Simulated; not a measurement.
# CdNi3N (Pm-3m): Grüneisen parameters, part 2 of 2

Aim: how the phonons of CdNi3N (Pm-3m) shift with volume, and the thermal expansion that follows.

DFT PBEsol, scalar-relativistic, plane waves, PAW; PAW set soft_1.

So far, highest frequency on the path or at a solved wavevector (cm⁻¹): step 2 (the dispersion) 591; step 4 (phonons at the other volume, volume ratio 0.97) 626.

## 5. Relaxing at another volume, volume ratio 1.03

The volume is scaled by 1.03 and held; symmetry leaves nothing to relax, so this is a single point. The modes can then be followed against volume.

Input file input.yaml:

```yaml
crystal:
  lattice:
    - [3.8345780439, 0.0, 0.0]
    - [0.0, 3.8345780439, 0.0]
    - [0.0, 0.0, 3.8345780439]
  atoms:
    - { symbol: Cd, position: [0.0, 0.0, 0.0] }
    - { symbol: Ni, position: [0.0, 0.5, 0.5] }
    - { symbol: Ni, position: [0.5, 0.0, 0.5] }
    - { symbol: Ni, position: [0.5, 0.5, 0.0] }
    - { symbol: "N", position: [0.5, 0.5, 0.5] }
kpoints:
  mp_grid: { grid: [12, 12, 12] }
hamiltonian:
  xc: pbesol
  pseudopotentials: { kind: paw, paw: { folder: soft_1 }, xc_functional: pbe }
scf:
  occupations: { method: methfessel_paxton, width: 0.2 }
output:
  forces: true
  stress: true
  eigenvalues: true
```

Started as:

```bash
$ dft run input.yaml --threads 4 --pin off --max-ram 10240MiB --backend cpu --events-out ev --progress --plain --runs-dir out
```

Numbers of over 12 decimals in the logs are rounded to 6 here.

Output:

```text
[...]
Crystal: 5 atoms, lattice volume = 56.384 Å³
Basis set: ecut = 420 eV, 1141 PW (Γ), exchange–correlation on 54×54×54 points (8 copies of the dense FFT grid, shifted against one another)
Bands: 48, of which v1, the nominal top of the filled ones, is band 40 counted from 1 (39 counted from 0)
Symmetry: 48 space group operations
[...]
k-points: 84 of 1728
[...]
k-point 0: bands = [... 36 lower, 16.7301, 16.7301, 16.7301, 16.9540, 18.6675, 21.1625, 21.1625, 21.1625, ... 4 higher]
  k-point 1: bands = [... 36 lower, 16.7302, 16.7334, 16.7334, 16.9300, 18.7178, 20.7595, 21.2543, 21.2543, ... 4 higher]
  k-point 2: bands = [... 36 lower, 16.7304, 16.7441, 16.7441, 16.8592, 18.8572, 20.0990, 21.5031, 21.5031, ... 4 higher]
  k-point 83: bands = [... 36 lower, 16.4644, 16.7636, 16.7636, 16.7636, 18.3748, 18.3748, 18.3748, 20.4312, ... 4 higher]
[key lines of the parts left out:]
SCF converged after 10 iterations
Free energy (F): -25978.250784 eV
Fermi energy:    17.334495 eV
P = ⅓ Tr σ = -5.8238 GPa (-58.238 kbar)
```

Run time: 3.8 s. Hardware: 4 threads of Arm Neoverse V2, shared host; peak memory 0.47 GiB.

This step gave:

```yaml
pressure: -5.824 GPa
volume_per_atom: 11.28 Å³
```

The run ends at a pressure of -5.82 GPa.

## 6. Phonons at the other volume, volume ratio 1.03

The phonons are repeated at this volume on the same k and q meshes.

input.yaml: that of step 5 with these lines changed.

```diff
@@ -19,4 +19,11 @@
 output:
-  forces: true
-  stress: true
   eigenvalues: true
+phonons:
+  method: dfpt
+  qmesh: [2, 2, 2]
+  temperatures: { t_max: 1000, t_step: 50 }
+  qpath:
+    path:
+      - [[0.0, 0.0, 0.0], [0.0, 0.5, 0.0], [0.5, 0.5, 0.0], [0.0, 0.0, 0.0], [0.5, 0.5, 0.5], [0.0, 0.5, 0.0]]
+      - [[0.5, 0.5, 0.5], [0.5, 0.5, 0.0]]
+    npoints: 10
```

Output:

```text
[...]
Crystal: 5 atoms, lattice volume = 56.384 Å³
Basis set: ecut = 420 eV, 1141 PW (Γ), exchange–correlation on 54×54×54 points (8 copies of the dense FFT grid, shifted against one another)
Bands: 48, of which v1, the nominal top of the filled ones, is band 40 counted from 1 (39 counted from 0)
Symmetry: 48 space group operations
k-points: 84 of 1728
[...]
k-point 83: bands = [... 36 lower, 16.4644, 16.7636, 16.7636, 16.7636, 18.3748, 18.3748, 18.3748, 20.4312, ... 4 higher]
[...]
ASR residual: 1.256e-5 → 0.000e0 eV/Å²; symmetrization residual: 1.484e-6 eV/Å²
  ASR residual per site (eV/Å²): 1.50e-7 1.26e-5 1.26e-5 1.26e-5 8.85e-6
[...]
--- Phonons (arbitrary-q DFPT): 4 irreducible q on the 2×2×2 mesh ---
[...]
interpolated dispersion: 62 rows × 15 modes
[...]
[key lines of the parts left out:]
SCF converged after 14 iterations
Free energy (F): -25978.250784 eV
Fermi energy:    17.334495 eV
```

Elapsed: 9.9 min, on 4 threads; peak memory 2.5 GiB.

This step gave:

```yaml
sum_rule_residual_before_enforcement: 1.26e-5 eV/Å²
lowest_frequency_on_the_path: -56.77 cm⁻¹
highest_frequency_on_the_path_or_at_a_solved_wavevector: 558.5 cm⁻¹
highest_optical_mode_at_the_zone_centre_no_lo_to_term: 487.1 cm⁻¹
lowest_optical_zone_centre_mode: 145.6 cm⁻¹
lowest_mode_on_the_q_mesh_acoustic_modes_at_gamma_apart: -56.77 cm⁻¹
```

The highest optical mode at the zone centre (no LO-TO term) is 487.1 cm⁻¹, -37.5 cm⁻¹ against the base run.

## 7. Grüneisen parameters

The Grüneisen parameter of a mode is minus the logarithmic change of its frequency with volume, −d ln ω / d ln V; weighted by heat capacity it gives the expansion.

Numbers from this step:

```yaml
bulk_modulus: 212.5 GPa
```

Phonon branches along the path, in cm⁻¹:

| point | branch 1 | branch 2 | branch 3 | branch 4 | branch 12 | branch 13 | branch 14 | branch 15 |
| --- | --- | --- | --- | --- | --- | --- | --- | --- |
| Γ | 0 | 0 | 0 | 152 | 230 | 524 | 524 | 524 |
| halfway | 57 | 57 | 106 | 146 | 238 | 525 | 525 | 556 |
| X | 100 | 100 | 120 | 120 | 260 | 526 | 526 | 591 |
| halfway | 96 | 108 | 112 | 123 | 275 | 524 | 552 | 586 |
| M | 88 | 88 | 128 | 128 | 298 | 522 | 581 | 581 |
| halfway | 75 | 80 | 123 | 150 | 249 | 525 | 554 | 555 |
| Γ | 0 | 0 | 0 | 152 | 230 | 524 | 524 | 524 |
| halfway | 75 | 75 | 141 | 153 | 263 | 553 | 553 | 555 |
| R | -58 | -58 | -58 | 158 | 333 | 588 | 588 | 588 |
| halfway | 64 | 74 | 114 | 147 | 290 | 552 | 554 | 585 |
| X | 100 | 100 | 120 | 120 | 260 | 526 | 526 | 591 |
| jump to R | -58 | -58 | -58 | 158 | 333 | 588 | 588 | 588 |
| halfway | 27 | 27 | 85 | 150 | 313 | 554 | 585 | 585 |
| M | 88 | 88 | 128 | 128 | 298 | 522 | 581 | 581 |

The same for volume x 0.97:

| point | branch 1 | branch 2 | branch 3 | branch 4 | branch 12 | branch 13 | branch 14 | branch 15 |
| --- | --- | --- | --- | --- | --- | --- | --- | --- |
| Γ | 0 | 0 | 0 | 158 | 242 | 564 | 564 | 564 |
| X | 105 | 105 | 125 | 125 | 282 | 566 | 566 | 626 |
| M | 91 | 91 | 138 | 138 | 320 | 562 | 615 | 615 |
| Γ | 0 | 0 | 0 | 158 | 242 | 564 | 564 | 564 |
| R | -60 | -60 | -60 | 163 | 356 | 623 | 623 | 623 |
| X | 105 | 105 | 125 | 125 | 282 | 566 | 566 | 626 |
| R | -60 | -60 | -60 | 163 | 356 | 623 | 623 | 623 |
| M | 91 | 91 | 138 | 138 | 320 | 562 | 615 | 615 |

The same for volume x 1.03:

| point | branch 1 | branch 2 | branch 3 | branch 4 | branch 12 | branch 13 | branch 14 | branch 15 |
| --- | --- | --- | --- | --- | --- | --- | --- | --- |
| Γ | 0 | 0 | 0 | 146 | 219 | 487 | 487 | 487 |
| X | 96 | 96 | 115 | 115 | 239 | 488 | 488 | 558 |
| M | 86 | 86 | 119 | 119 | 277 | 484 | 548 | 548 |
| Γ | 0 | 0 | 0 | 146 | 219 | 487 | 487 | 487 |
| R | -57 | -57 | -57 | 153 | 312 | 556 | 556 | 556 |
| X | 96 | 96 | 115 | 115 | 239 | 488 | 488 | 558 |
| R | -57 | -57 | -57 | 153 | 312 | 556 | 556 | 556 |
| M | 86 | 86 | 119 | 119 | 277 | 484 | 548 | 548 |

## 8. Summary of results

```yaml
bulk_modulus: 212 GPa
```

**Reading.** No expansion is given, because modes are imaginary at one volume or more. The highest optical mode at Γ goes from 564 to 487 cm⁻¹ as the cell grows, a Grüneisen parameter of 2.43. Branches are matched by rank, so values near crossings are rough. The q mesh stands for a supercell only 7.6 Å across, so branches between the solved wavevectors are rough. With no gap, or one that is small against the smearing, the frequencies hang on the k mesh and the smearing, most of all near Kohn anomalies. The phonon runs are without spin polarisation, although the cell has an odd electron count. The PAW files were made for PBE and serve the other functionals too. A phonon run warned that its eigensolver left some bands unconverged in a pass.

[Logs are printed without paths, hosts, clocks, repeated set-up lines and the standing remarks that a program may print on its own settings, such as how far it seeks lower states.]

[Hosts, paths, dates, database ids (printed as entryN), source tags and the programs' standing remarks are cut or masked in the printed files.]
